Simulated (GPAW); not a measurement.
Records of electronic-structure calculations.

How TiO2 (Rutile) absorbs and reflects light. The structure is tetragonal, space group P4_2/mnm (No. 136). The conventional cell has a = 4.592 Å, b = 4.592 Å, c = 2.957 Å, α = 90.00°, β = 90.00°, γ = 90.00°. Ti has 6 O at 1.95 to 1.98 Å nearest. Nearest to O lie 3 Ti at 1.95 to 1.98 Å. Farther neighbours and most contacts between anions are not listed. The calculation used DFT, PBE, plane-wave PAW (GPAW data sets), scalar-relativistic, RPA, optical limit (and 1 further level or step) in GPAW 26.7.0, with response mesh 7×7×11, line width 0.12 eV, local field cutoff 70 eV, cutoff 550 eV, RPA kernel in one of its runs. The electronic dielectric constant ε∞, mean over x, y and z (by symmetry where fewer were run) (RPA) is 6.91 and the main peak of Im epsilon, first axis is 4.48 eV. It took 2 runs, 3.3 min in all on 1 thread of Arm Neoverse V2, shared host (the runs of this entry). At this level (PBE, RPA) TiO2 has a mean ε∞ = 6.91 and n = 2.58 at 1550 nm (E ∥ x), and Im ε peaks at 4.5 eV (E ∥ x). On the mesh the gap is 1.91 eV and the least direct gap 1.91 eV. In this version of GPAW the matrix elements of the optical limit are incomplete, which can lower ε − 1 by up to a tenth where first-row anions or d states rule, and shift it by more in d metals. Excitons and phonon-assisted transitions are missing; PBE gaps are as a rule too small, which pulls the onset down and ε∞ up. Distinct maxima of Im ε, read by a parabola through the highest points, lie at 2.99 eV (7.3), 3.83 eV (7.7), 4.48 eV (8.0) and 7.58 eV (6.3) for E ∥ x.

```
Ti O
1.0
     4.59220    0.00000    0.00000
     0.00000    4.59220    0.00000
     0.00000    0.00000    2.95740
Ti O
2 4
Cartesian
  2.2961 2.2961 1.4787
  0.0000 0.0000 0.0000
  3.6965 0.8957 1.4787
  3.1918 3.1918 0.0000
  0.8957 3.6965 1.4787
  1.4004 1.4004 0.0000
```

[Machine, clock and banner lines and Python warnings are left out of the logs.]

[Logs are printed without paths, hosts, clocks, repeated set-up lines and the standing remarks that a program may print on its own settings, such as how far it seeks lower states.]

[Hosts, paths, dates, database ids (printed as entryN), source tags and the programs' standing remarks are cut or masked in the printed files.]
